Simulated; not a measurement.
# Band gap of HfS3 (layers cut from the bulk crystal) from density functionals to GW

Aim: the gap of HfS3 (layers cut from the bulk crystal) at several levels of theory on one structure, with the time that each takes.

Method: density functionals, hybrids and G0W0, plane waves, PAW.

Most raw output is cut from this account.

In doubt: masses and optical values from hybrid runs of this build are listed as unsure (step 7), which bears on the screening that GW takes from such a start.

## Step 1: Starting point

The cell holds 8 atoms: 6 S and 2 Hf. Its edges and angles: a = 4.992 Å, b = 3.539 Å, c = 34.800 Å, α = 90.0°, β = 90.0°, γ = 90.0°. It derives from HfS3. Vacuum lies along c.

The structure was relaxed with PBEsol-D3(BJ). At the settings of the band run the largest force is still 0.07 eV/Å. The runs that relaxed it are not among those shown. Spin-orbit coupling is left out unless a step names it. The Coulomb interaction is cut off across the vacuum.

## Step 2: PBEsol on the 4×6×1 mesh

The cheap functional maps the bands first; the places of the edges decide which points the dearer methods must see.

This step: DFT, PBEsol, plane waves, PAW; PAW set soft_1.

The input, input.yaml:

```yaml
crystal:
  lattice:
    - [4.9917651798, 0.0, 0.0]
    - [0.0, 3.5386691292, 0.0]
    - [0.0, 0.0, 34.8]
  atoms:
    - { symbol: S, position: [0.4648247669, 0.75, 0.4163416915] }
    - { symbol: S, position: [0.8839803999, 0.75, 0.4163493427] }
    - { symbol: Hf, position: [0.6743789987, 0.25, 0.4605706274] }
    - { symbol: S, position: [0.1743810998, 0.25, 0.4861492344] }
    - { symbol: S, position: [0.6743778502, 0.75, 0.5138507656] }
    - { symbol: Hf, position: [0.1743799513, 0.75, 0.5394293726] }
    - { symbol: S, position: [0.9647785501, 0.25, 0.5836506573] }
    - { symbol: S, position: [0.3839341831, 0.25, 0.5836583085] }
  periodic: [true, true, false]
kpoints:
  mp_grid: { grid: [4, 6, 1] }
  band_path:
    path: [[0, 0, 0], [0.5, 0, 0], [0.5, 0.5, 0], [0, 0.5, 0], [0, 0, 0]]
    npoints: 10
hamiltonian:
  xc: pbesol
  pseudopotentials: { kind: paw, paw: { folder: soft_1 }, xc_functional: pbe }
scf:
  occupations: { method: fermi_dirac, width: 0.02 }
  n_extra_bands: 6
output:
  eigenvalues: true
  forces: true
  stress: true
  write_density: true
  write_potential: true
  elf: true
  volumetric_format: npy
```

Run with:

```
> dft run input.yaml --threads 4 --pin off --max-ram 17510MiB --backend cpu --events-out ev --progress --plain --runs-dir out
```

Elapsed: 9.7 s, on 4 threads of Intel Xeon 6975P-C (Granite Rapids), shared host; peak memory 1.4 GiB; 36 s of CPU time.

Numbers from this step:

| Item | Value |
| --- | --- |
| filled bands | 44 |
| gap | 0.8548 eV |
| valence top at | k = (0.200, 0.000, 0.000) |
| conduction bottom at | Γ |
| least direct gap | 0.9429 eV |
| cell height | 34.8 Å |
| thickness between outer atoms | 5.823 Å |
| ionisation potential (top face) | 5.802 eV |
| electron affinity (top face) | 4.947 eV |

The gap is indirect, with the least direct gap 0.09 eV higher.

## Step 3: PBEsol+SOC on the 6×8×1 mesh

The many-body steps leave out spin-orbit coupling, so its effect is taken from a two-component run, with twice the bands.

This step: DFT, PBEsol with spin-orbit coupling, plane waves, PAW; PAW set soft_1.

input.yaml: that of step 2 with these lines changed.

```diff
@@ -16,3 +16,3 @@
 kpoints:
-  mp_grid: { grid: [4, 6, 1] }
+  mp_grid: { grid: [6, 8, 1] }
   band_path:
@@ -22,6 +22,9 @@
   xc: pbesol
-  pseudopotentials: { kind: paw, paw: { folder: soft_1 }, xc_functional: pbe }
+  pseudopotentials: { kind: paw_fr, paw: { folder: soft_1 }, xc_functional: pbe }
 scf:
   occupations: { method: fermi_dirac, width: 0.02 }
-  n_extra_bands: 6
+  n_extra_bands: 12
+magnetization:
+  noncollinear: true
+  spin_orbit: true
 output:
@@ -30,5 +33 @@
   stress: true
-  write_density: true
-  write_potential: true
-  elf: true
-  volumetric_format: npy
```

It took 2.5 min on 4 threads; peak memory 4.1 GiB.

This step gave:

```
filled bands                    : 88
gap                             : 0.8570 eV
valence top at                  : k = (0.167, 0.000, 0.000)
conduction bottom at            : Γ
least direct gap                : 0.9271 eV
cell height                     : 34.8 Å
thickness between outer atoms   : 5.823 Å
ionisation potential (top face) : 5.796 eV
electron affinity (top face)    : 4.939 eV
```

The gap is that of PBEsol.

## Step 4: HSE06 on the 2×4×1 mesh

HSE06 mixes in a quarter of exact exchange at short range. Exchange couples all pairs of k points, which makes a full band path dear, so levels are read on the mesh and at chosen points.

This step: DFT, HSE06, plane waves, PAW; PAW set soft_1.

input.yaml: that of step 3 with these lines changed.

```diff
@@ -16,18 +16,24 @@
 kpoints:
-  mp_grid: { grid: [6, 8, 1] }
+  mp_grid: { grid: [2, 4, 1] }
   band_path:
-    path: [[0, 0, 0], [0.5, 0, 0], [0.5, 0.5, 0], [0, 0.5, 0], [0, 0, 0]]
-    npoints: 10
+    path:
+      - [0.0, 0.0, 0.0]
+      - [0.5, 0.0, 0.0]
+      - [0.5, 0.5, 0.0]
+      - [0.0, 0.5, 0.0]
+      - [0.2, 0.0, 0.0]
+      - [0.05, 0.0, 0.0]
+    npoints: 1
 hamiltonian:
-  xc: pbesol
-  pseudopotentials: { kind: paw_fr, paw: { folder: soft_1 }, xc_functional: pbe }
+  xc: hse06
+  pseudopotentials: { kind: paw, paw: { folder: soft_1 } }
 scf:
-  occupations: { method: fermi_dirac, width: 0.02 }
-  n_extra_bands: 12
-magnetization:
-  noncollinear: true
-  spin_orbit: true
+  occupations: { method: fixed }
+  n_extra_bands: 6
+  convergence: { dr2_threshold: 1.0e-10 }
 output:
   eigenvalues: true
-  forces: true
-  stress: true
+  write_density: true
+  write_potential: true
+  elf: true
+  volumetric_format: npy
```

It took 2.8 min on 4 threads; peak memory 8.4 GiB; 10 min of CPU time.

This step gave:

```yaml
gap: 1.850 eV
valence_top_at: k = (0.200, 0.000, 0.000)
conduction_bottom_at: Γ
least_direct_gap: 1.967 eV
ionisation_potential_top_face: 6.435 eV
electron_affinity_top_face: 4.585 eV
```

The gap stands +1.00 eV against PBEsol.

## Step 5: PBE0 on the 2×4×1 mesh

PBE0 differs from HSE06 by long-range exchange, so the pair shows what that tail is worth.

This step: DFT, PBE0, plane waves, PAW; PAW set soft_1.

input.yaml: that of step 4 with these lines changed.

```diff
@@ -27,3 +27,3 @@
 hamiltonian:
-  xc: hse06
+  xc: pbe0
   pseudopotentials: { kind: paw, paw: { folder: soft_1 } }
@@ -32,8 +32,3 @@
   n_extra_bands: 6
-  convergence: { dr2_threshold: 1.0e-10 }
 output:
   eigenvalues: true
-  write_density: true
-  write_potential: true
-  elf: true
-  volumetric_format: npy
```

Run time: 2.4 min. Hardware: 4 threads; peak memory 8.4 GiB.

Numbers from this step:

* gap: 2.558 eV
* valence top at: k = (0.200, 0.000, 0.000)
* conduction bottom at: Γ
* least direct gap: 2.685 eV
* ionisation potential (top face): 6.792 eV
* electron affinity (top face): 4.234 eV

The gap stands +1.70 eV against PBEsol.

## Step 6: G0W0@PBEsol, 4×4×1 mesh, 421 empty bands, screening to 45 eV, PAW set soft_1 files

G0W0 replaces the xc potential by the self-energy, built once from these orbitals. Only a window of levels is corrected, while the sums run over the empty bands that the input names. This step takes PAW set soft_1 files.

This step: G0W0 on PBEsol, plane waves, PAW; PAW set soft_1.

input.yaml: that of step 5 with these lines changed.

```diff
@@ -16,19 +16,14 @@
 kpoints:
-  mp_grid: { grid: [2, 4, 1] }
-  band_path:
-    path:
-      - [0.0, 0.0, 0.0]
-      - [0.5, 0.0, 0.0]
-      - [0.5, 0.5, 0.0]
-      - [0.0, 0.5, 0.0]
-      - [0.2, 0.0, 0.0]
-      - [0.05, 0.0, 0.0]
-    npoints: 1
+  mp_grid: { grid: [4, 4, 1] }
 hamiltonian:
-  xc: pbe0
-  pseudopotentials: { kind: paw, paw: { folder: soft_1 } }
+  xc: pbesol
+  pseudopotentials: { kind: paw, paw: { folder: soft_1 }, xc_functional: pbe }
 scf:
   occupations: { method: fixed }
-  n_extra_bands: 6
-output:
-  eigenvalues: true
+  convergence: { dr2_threshold: 1.0e-10 }
+gw:
+  n_empty_bands: 421
+  ecut_chi: 45.0
+  qp_bands: [v2, c2]
+  qp_kpoints: band_edges
+  screening: { model: contour_deformation }
```

The job ended after 2.1 min (4 threads; peak memory 4 GiB).

Numbers from this step:

```yaml
bands_summed: 465
plane_waves_in_the_screening_matrix: 409
g0w0_gap_on_the_mesh: 1.949 eV
k_of_the_valence_top: 0.25, 0, 0
k_of_the_conduction_bottom: 0, 0, 0
starting_gap_on_the_mesh: 0.8720 eV
least_direct_g0w0_gap_on_the_computed_points: 2.003 eV
```

The gap on the mesh goes from 0.87 eV to 1.95 eV, a correction of +1.08 eV. The program marks an edge row as in doubt. Between the two edge states, bare exchange in place of the xc potential would open the gap by 7.05 eV, and correlation takes back 5.97 eV.

## Step 7: G0W0@HSE06, 4×4×1 mesh, 195 empty bands, screening to 27 eV, PAW set soft_1 files

The same correction from a different start measures what one shot leaves open. Bands and cutoff are not those of the step before, so part of the change comes from them.

This step: G0W0 on HSE06, plane waves, PAW; PAW set soft_1.

input.yaml: that of step 6 with these lines changed.

```diff
@@ -18,10 +18,9 @@
 hamiltonian:
-  xc: pbesol
-  pseudopotentials: { kind: paw, paw: { folder: soft_1 }, xc_functional: pbe }
+  xc: hse06
+  pseudopotentials: { kind: paw, paw: { folder: soft_1 } }
 scf:
   occupations: { method: fixed }
-  convergence: { dr2_threshold: 1.0e-10 }
 gw:
-  n_empty_bands: 421
-  ecut_chi: 45.0
+  n_empty_bands: 195
+  ecut_chi: 27.0
   qp_bands: [v2, c2]
```

It took 9.9 min on 4 threads; peak memory 13 GiB.

Numbers from this step:

| Quantity | Value |
| --- | --- |
| bands summed | 239 |
| plane waves in the screening matrix | 207 |
| G0W0 gap on the mesh | 2.476 eV |
| k of the valence top | 0.25, 0, 0 |
| k of the conduction bottom | 0, 0, 0 |
| starting gap on the mesh | 1.875 eV |
| least direct G0W0 gap on the computed points | 2.521 eV |

Against the run with 4×4×1 mesh, 421 empty bands, screening to 45 eV, PAW set soft_1 files on PBEsol, the gap moves by +0.53 eV, while the start moved by +1.00 eV.

## Step 8: The ladder

Times are wall times on 4 threads of Intel Xeon 6975P-C (Granite Rapids), shared host, good to a factor of about two. G0W0 rows are gaps on the mesh, lowered by the amount that the mesh misses the start's edges, a rough step that assumes the same correction there, and left as they are where G0W0 moved an edge. Each GW time includes its own self-consistent start, and the row with a band path holds that path's cost.

```csv
level,mesh,"empty bands, cutoff",gap (eV),least direct gap (eV),time
PBEsol,4×6×1,-,0.85,0.94,9.7 s
PBEsol+SOC,6×8×1,-,0.86,0.93,2.5 min
HSE06,2×4×1,-,1.85,1.97,2.8 min
PBE0,2×4×1,-,2.56,2.69,2.4 min
G0W0@PBEsol,4×4×1,"421, 45 eV",1.93,-,2.1 min
G0W0@HSE06,4×4×1,"195, 27 eV",2.45,-,9.9 min
```

## Step 9: Summary of results

```
PBEsol           : 0.85 eV
PBEsol+SOC       : 0.86 eV
HSE06            : 1.85 eV
PBE0             : 2.56 eV
G0W0@PBEsol      : 1.93 eV (465 bands)
G0W0@HSE06       : 2.45 eV (239 bands)
how G0W0 is read : gap on the mesh, lowered by the amount that the mesh misses the start's edges, a rough step that assumes the same correction there
known limits     : not at the basis limit; coarse mesh for a sheet; no spin-orbit coupling
```

What this shows: The lowest rung within 0.25 eV of G0W0@PBEsol is HSE06 (1.85 eV), though that yardstick moves with the start of G0W0. Of the functionals, HSE06 lies nearest G0W0@PBEsol (−0.08 eV). The G0W0 values span 0.52 eV over their starting points, which themselves span 1.00 eV; the highest and lowest are at different counts of bands, so the spread is not like for like. PBE0 lies 0.71 eV above HSE06, from the long-range exchange that HSE06 screens away. Spin-orbit coupling changes the gap by about a hundredth of an eV at most, on unlike meshes. The G0W0 rows differ in bands and cutoff, so their differences hold a basis part of either sign. Bands and cutoff are finite, so the gap is not at the basis limit. The miss can reach some tenths of an eV and take either sign; the mesh is an error of its own. Mesh or cutoff lie under what a gap needs, so these runs test behaviour and cost; their gaps are not to be quoted. The mesh in the plane is coarse for a sheet; gap and any exciton binding can still move on denser ones. The program marks a band-edge row as in doubt, so the gap is less sure than its digits.

[Paths, hosts, dates, memory and timing lines, banners, echoed tables and standing remarks are left out of the program output.]

[Logs are printed without paths, hosts, clocks, repeated set-up lines and the standing remarks that a program may print on its own settings, such as how far it seeks lower states.]

[Runs of the session that timed out or met a known fault of the program may be left out.]

[Cells called generated may have been cut or substituted from an entry of the Crystallography Open Database or the Materials Project.]

[Hosts, paths, dates, database ids (printed as entryN), source tags and the programs' standing remarks are cut or masked in the printed files.]
